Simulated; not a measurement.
# Lu_Al (0) in a 54-atom cell of AlN (F-43m), part 2 of 2

Aim: the structure, spin and electronic states of Lu_Al in AlN (F-43m) with charge 0. The model is a cell of 54 host atoms with 1 Al taken out and 1 Lu put in.

Plane-wave PAW DFT, r2SCAN; relaxation and single points of a defect supercell.

So far: The starting structure; Geometry, r2SCAN.

**3. Single point on the relaxed structure**

Level of this step: plane-wave PAW DFT, r2SCAN; single point of a neutral defect supercell on the structure relaxed with r2SCAN; PAW set soft_1.

The relaxed structure is kept and the sampling changed to a 2×2×2 shifted mesh. This run also reports how far each state near the gap is spread.

The sampling is now a 2×2×2 shifted mesh.

Contents of q0.point/input.yaml:

```yaml
crystal:
  checkpoint: "../q0.relax.run"
  host: checkpoint
basis:
  ecutwfc: 500
  xc_grid: 2
hamiltonian:
  xc: r2scan
  pseudopotentials: { kind: paw, paw: { folder: soft_1 } }
kpoints:
  mp_grid: { grid: [2, 2, 2], shift: [0.5, 0.5, 0.5] }
scf:
  occupations: { method: fermi_dirac, width: 0.01 }
  max_iter: 100
output:
  forces: true
  eigenvalues: true
  charged_corrections:
    epsilon: 4.64
    static_epsilon: 8.51
    defect_position: [0.333333, 0.666667, 0.666667]
  eigenstates: { localisation: true }
  populations: true
  band_densities: [{ bands: [v1, v1] }, { bands: [c1, c1] }]
  write_density: true
  write_potential: true
  volumetric_format: npy
  elf: true
checkpoint:
  read: "../q0.relax.run"
  write: "../q0.point.run"
  compress: false
  write_wavefunctions: false
  write_every: 100000
```

Launch:

```sh
> dft run input.yaml --threads 4 --pin off --max-ram 7536MiB --backend cpu --events-out ev --progress --plain --runs-dir out
```

Numbers of over 12 decimals in the logs are rounded to 6 here.

The log of the run:

```text
[...]
crystal.checkpoint: the structure is that of <dir>, a `relax` run, at its step 6: its result, under r2scan at a charge of 0 e; 54 atoms read, 0 with a starting moment; crystal.structure_sha256 for this input is
Lu: projections on atomic orbitals take those of the free atom [Kr 4d10] 4f14 5s2 5p6 5d1 6s2, of charge +0.00 (hamiltonian.pseudopotentials.projection_atoms); the dataset's partial waves leave at most 4.6e-5 of an orbital's norm unspanned inside its sphere
[...]
Crystal: 54 atoms, lattice volume = 563.102 Å³
Basis set: ecut = 500 eV, 14331 PW (Γ), exchange–correlation on 144×144×144 points (8 copies of the dense FFT grid, shifted against one another)
Bands: 173, of which v1, the nominal top of the filled ones, is band 119 counted from 1 (118 counted from 0)
Symmetry: 1 space group operations
[...]
k-points: 4 of 8 (time reversal used)
[...]
Stability of the state it starts from, as read at its close in the unpolarized treatment: not read negative (Ritz values of 1 − χ₀K, real part plus size of imaginary part, from 1.1 to 1.4, by its mixing steps under no symmetry)
[...]
SCF iter   8: F=-39270.394956 eV  HF=-39270.394956 eV  |F-HF|=1.19e-9  |Δ(HF+E_count)|=   3.67e-8  Δρ=1.23e-6  dr2=7.00e-9  dr2_τ=5.01e-10  ethr=4.20e-11  ⟨swp⟩=12.0  Hψ=4151  notcnv=0
SCF 1 converged in 8 iterations: F = -39270.394956 eV  dr2 = 7.00e-9
[...]
SCF converged after 8 iterations
Free energy (F): -39270.394956 eV
[...]
Internal energy: -39270.394956 eV  (E = F + TS)
E sigma→0 (E₀):  -39270.394956 eV
Fermi energy:    9.445520 eV
[...]
--- Forces (eV/Å), atoms counted from 1 ---
  atom   1  Al     0.03747524     0.04642792     0.04559803
  atom   2  N     -0.04314984    -0.04151701    -0.04124650
  [... 2 atoms left out ...]
  atom   5  Al     0.04047667     0.02243764     0.00930085
  [... 7 atoms left out ...]
  atom  13  Al     0.04244199     0.00902133     0.02283136
  [... 4 atoms left out ...]
  atom  18  N     -0.06489019    -0.06882983    -0.06752915
  [... 4 atoms left out ...]
  atom  23  Al     0.06066997     0.01555135     0.06008209
  [... 6 atoms left out ...]
  atom  30  N     -0.06258418    -0.06964892    -0.06954981
  atom  31  Al     0.06320220     0.06107844     0.01412348
  [... 2 atoms left out ...]
  atom  34  N     -0.06082116    -0.06391447    -0.07101463
  atom  35  Lu     0.15258286     0.14885855     0.15537967
  atom  36  N     -0.11053934    -0.11411716    -0.10650301
  [... 16 atoms left out ...]
  atom  53  Al     0.01644642     0.06296609     0.06667782
  [... 1 atom left out ...]
  max |Σ_I F_I| component: 1.23e-2 eV/Å
--- Band table (eV) ---
[...]
[... further k-points left out ...]
--- Löwdin populations: 54 sites ---
  site symbol       q [e]
     0     Al      1.8897
     1      N      6.0449
  [... 2 atoms left out ...]
     4     Al      1.8882
  [... 7 atoms left out ...]
    12     Al      1.8882
  [... 4 atoms left out ...]
    17      N      5.9677
  [... 4 atoms left out ...]
    22     Al      1.8876
  [... 6 atoms left out ...]
    29      N      5.9679
    30     Al      1.8876
  [... 2 atoms left out ...]
    33      N      5.9679
    34     Lu     24.2332
    35      N      5.9712
  [... 16 atoms left out ...]
    52     Al      1.8877
  [... 1 atom left out ...]
  spilling = 0.007238 (of n_electrons = 238.000000)
--- Band densities, each state counted as filled ---
  window                                       electrons  max residual (eV)  cut levels
  bands: [v1, v1]                               2.000000             3.3e-9           0
  bands: [c1, c1]                               2.000000             1.0e-4           0
```

It took 27 s on 4 threads of Intel Xeon Platinum 8488C (Sapphire Rapids), shared host; peak memory 2.7 GiB; 1.7 min of CPU time.

Reading the cycles: dr2 is the Hartree energy of the density residual (eV), the measure of convergence; HF is the Harris–Foulkes estimate of the energy, which meets the free energy F at convergence.

Under r2SCAN at a 2×2×2 shifted mesh the largest force component on this structure is 0.16 eV/Å, so it isn't at rest in these settings.

From eigenstates.tsv, first k-point; energies on the run's zero. The participation number counts the atoms that a state is spread over, of 54; bands count from 0.

| spin | band | energy (eV) | occupation | participation | largest share on | share |
| --- | --- | --- | --- | --- | --- | --- |
| both | 113 | 6.873 | 2.00 | 31.3 | N12 | 0.06 |
| both | 114 | 7.071 | 2.00 | 31.9 | N10 | 0.05 |
| both | 115 | 7.072 | 2.00 | 31.9 | N10 | 0.05 |
| both | 116 | 7.160 | 2.00 | 5.5 | N36 | 0.38 |
| both | 117 | 7.329 | 2.00 | 7.6 | N30 | 0.30 |
| both | 118 | 7.330 | 2.00 | 7.6 | N34 | 0.26 |
| both | 119 | 12.168 | 0.00 | 43.6 | Lu35 | 0.07 |
| both | 120 | 12.269 | 0.00 | 46.3 | Lu35 | 0.06 |
| both | 121 | 12.270 | 0.00 | 46.3 | Lu35 | 0.06 |
| both | 122 | 12.501 | 0.00 | 53.3 | N10 | 0.02 |
| both | 123 | 12.900 | 0.00 | 39.3 | Lu35 | 0.08 |

Under r2SCAN at the first k-point of a 2×2×2 shifted mesh, the highest filled state is spread over 8 of 54 atoms, and the lowest empty one, 4.84 eV above it, is spread over 44 of 54 atoms.

Valence electrons by atom (Löwdin), nearest atoms first, with the excess over far atoms of the same element, which can also hold differences between inequivalent host sites (the log counts sites from 0):

| atom | distance from the centre (Å) | electrons | excess |
| --- | --- | --- | --- |
| Lu35 | 0.03 | 24.233 | - |
| N36 | 2.08 | 5.971 | -0.081 |
| N18 | 2.09 | 5.968 | -0.084 |
| N30 | 2.10 | 5.968 | -0.084 |
| N34 | 2.10 | 5.968 | -0.084 |
| Al31 | 3.11 | 1.888 | 0.001 |
| Al23 | 3.11 | 1.888 | 0.001 |
| Al53 | 3.12 | 1.888 | 0.001 |

Smooth density of the highest filled band in the ac plane at fractional y = 0.667, through the centre, with atoms of Al and Lu within 0.45 Å of it.

Ten steps, logarithmic in the rise over the least value, from '0' (0.00 Å⁻³) to '9' (0.16 Å⁻³), each cell a mean:
```
00000000000122100000122210
21100000011000000000000012
42221000012100001111100024
54454222112210001232210024
54676445411221001333332024
32588658740122101233244212
11367648961112210121134310
00146646997521110000012310
00023434899741000000001110
00001112456642000000000000
01100012465532000000000000
01110002467763100000000000
00121001357875310011000000
00012100135765310011100000
00001100001344310000000000
00000000002455420000000000
00000000001344431000000000
00000000121122210232100000
00000000234210001354310000
00000000134431001455410000
00000000013432101345422100
00010000001222101122344310
00110000002332100000355420
00000000001333210001244420
```
Columns run along a (9.3 Å), rows up along c (9.3 Å). Atoms in or near the plane, at fractional coordinates: Al at (0.00, 0.00), Al at (0.00, 0.33), Al at (0.00, 0.67), Al at (0.33, 0.00), Al at (0.33, 0.33), Lu at (0.33, 0.66), Al at (0.67, 0.00), Al at (0.67, 0.33), Al at (0.67, 0.67).

Smooth density of the lowest empty band in the ac plane at fractional y = 0.667, through the centre, with atoms of Al and Lu within 0.45 Å of it.

Values in units of 1e-2 Å⁻³, 13 rows by 16 columns, each cell a mean:
```
0.1 0.6 1.1 1.2 1.0 0.3 0.1 0.4 0.5 0.5 0.2 0.1 0.3 0.4 0.4 0.3
0.2 0.3 0.9 1.4 1.3 0.8 0.2 0.3 0.5 0.5 0.4 0.2 0.2 0.4 0.5 0.5
0.3 0.1 0.2 0.7 0.8 0.6 0.2 0.2 0.3 0.4 0.3 0.2 0.2 0.2 0.4 0.4
0.1 0.3 0.4 0.6 1.4 1.9 1.3 0.3 0.3 0.2 0.1 0.1 0.2 0.2 0.1 0.1
0.1 0.8 1.3 1.3 1.1 1.9 1.3 0.7 0.9 0.9 0.3 0.1 0.4 0.5 0.5 0.2
0.2 0.4 1.4 2.0 1.7 1.1 1.0 0.8 1.3 1.4 0.9 0.2 0.3 0.6 0.7 0.5
0.3 0.2 0.4 1.2 1.7 1.0 0.3 0.3 0.8 1.2 0.9 0.3 0.2 0.3 0.5 0.4
0.1 0.2 0.2 0.2 0.7 0.6 0.2 0.2 0.2 0.5 0.5 0.2 0.1 0.2 0.2 0.2
0.0 0.2 0.3 0.3 0.2 0.0 0.1 0.3 0.3 0.2 0.1 0.1 0.3 0.4 0.3 0.1
0.1 0.2 0.5 0.6 0.6 0.2 0.1 0.4 0.5 0.5 0.2 0.1 0.4 0.7 0.7 0.5
0.3 0.1 0.3 0.6 0.6 0.4 0.1 0.2 0.4 0.5 0.3 0.1 0.2 0.5 0.7 0.6
0.2 0.1 0.2 0.3 0.4 0.3 0.2 0.2 0.2 0.3 0.3 0.2 0.2 0.1 0.3 0.4
0.1 0.2 0.4 0.3 0.2 0.0 0.1 0.2 0.2 0.1 0.0 0.1 0.2 0.2 0.1 0.1
```
Columns run along a (9.3 Å), rows up along c (9.3 Å). Atoms in or near the plane, at fractional coordinates: Al at (0.00, 0.00), Al at (0.00, 0.33), Al at (0.00, 0.67), Al at (0.33, 0.00), Al at (0.33, 0.33), Lu at (0.33, 0.66), Al at (0.67, 0.00), Al at (0.67, 0.33), Al at (0.67, 0.67).

Electrostatic potential energy in the ac plane at fractional y = 0.667, through the centre, with atoms of Al and Lu within 0.45 Å of it. With pseudopotentials it is smooth inside the atoms' cores, unlike the true potential.

Ten even steps from '0' (-16 eV) to '9' (17 eV), each cell a mean:
```
86357753685367744884477635
33357775333367764333467763
54567777654577877644677877
76677777776677777776677777
75467654576557766764367666
45567510136656533355346433
44677400002677535644566346
94467500000367637973577449
86357630000157744784477635
33357763000047764343367753
54567776432357777654577776
76677777766677777776677777
76347766677677766774367666
45435643356556633455346433
54556634544556535545566436
95467635983577637973577448
96357753795367744884477635
33357775343367774343367763
54467777644567877544577776
76677777776677777776677777
76347765675357766774367656
46435632345336533455346433
43566634644666535535666346
95477735994477637973677449
```
Columns run along a (9.3 Å; values clipped at the 3rd and 97th percentile), rows up along c (9.3 Å). Atoms in or near the plane, at fractional coordinates: Al at (0.00, 0.00), Al at (0.00, 0.33), Al at (0.00, 0.67), Al at (0.33, 0.00), Al at (0.33, 0.33), Lu at (0.33, 0.66), Al at (0.67, 0.00), Al at (0.67, 0.33), Al at (0.67, 0.67).

From the caveats of place-levels on the r2SCAN run of this state at a 2×2×2 shifted mesh, each cut to its opening words:

- charge 0: its alignment with the host at atomic sites is doubtful: the mean over the far sites moves by +0.1761 eV from their farther parts to their nearer, more than [...]

**4. What came out**

| Quantity | Value |
| --- | --- |
| charge | 0 |
| total moment | none, the run has no spin polarisation |
| energy gained in the first finished relaxation of this state as set up | 4.16 eV, from the randomly displaced start |
| largest displacement from the ideal sites | 0.20 Å |
| neighbours of Lu35 | N 2.09, N 2.09, N 2.09, N 2.10, Al 3.12, Al 3.12, Al 3.12, Al 3.13, Al 3.13, Al 3.13, Al 3.13, Al 3.13, Al 3.13, Al 3.14 Å |
| move of Lu35 off its site | 0.02 Å |
| highest filled state at the first k-point | spread over 8 of 54 atoms |
| lowest empty state at the first k-point | 4.84 eV above it, spread over 44 of 54 atoms |

In words: At charge 0 the cell relaxes by 4.16 eV from its start (a figure that depends in part on that start) in its first finished relaxation; after the last one (r2SCAN) atoms stand up to 0.20 Å from the ideal sites; at the first k-point the highest filled state is spread over 8 of 54 atoms and the lowest empty one lies 4.84 eV above it. place-levels (r2SCAN) holds charge 0 at 0 μB, and puts (+1/0) at -0.05 eV and (0/−1) at 4.57 eV (with band filling) above the valence top, with a gap of 3.92 eV. The energy fell by 4.160 eV from the randomly displaced start; against the sites as typed, N34 ends farthest off, by 0.20 Å, once the mean shift is taken out. What this leaves open: r2SCAN makes the gap too small and tends to spread out bound carriers; spin–orbit coupling, which can matter with heavy atoms, is left out; force components of up to 0.16 eV/Å remain in a run at the final settings.

[Logs are printed without paths, hosts, clocks, repeated set-up lines and the standing remarks that a program may print on its own settings, such as how far it seeks lower states.]

[Hosts, paths, dates, database ids (printed as entryN), source tags and the programs' standing remarks are cut or masked in the printed files.]

[A defect's name tells the site on which it was built; relaxed atoms can leave that site.]

[For some hosts the program warned that the k-mesh of the response run may be too coarse for force constants and the static dielectric constant; such warnings are not shown here.]
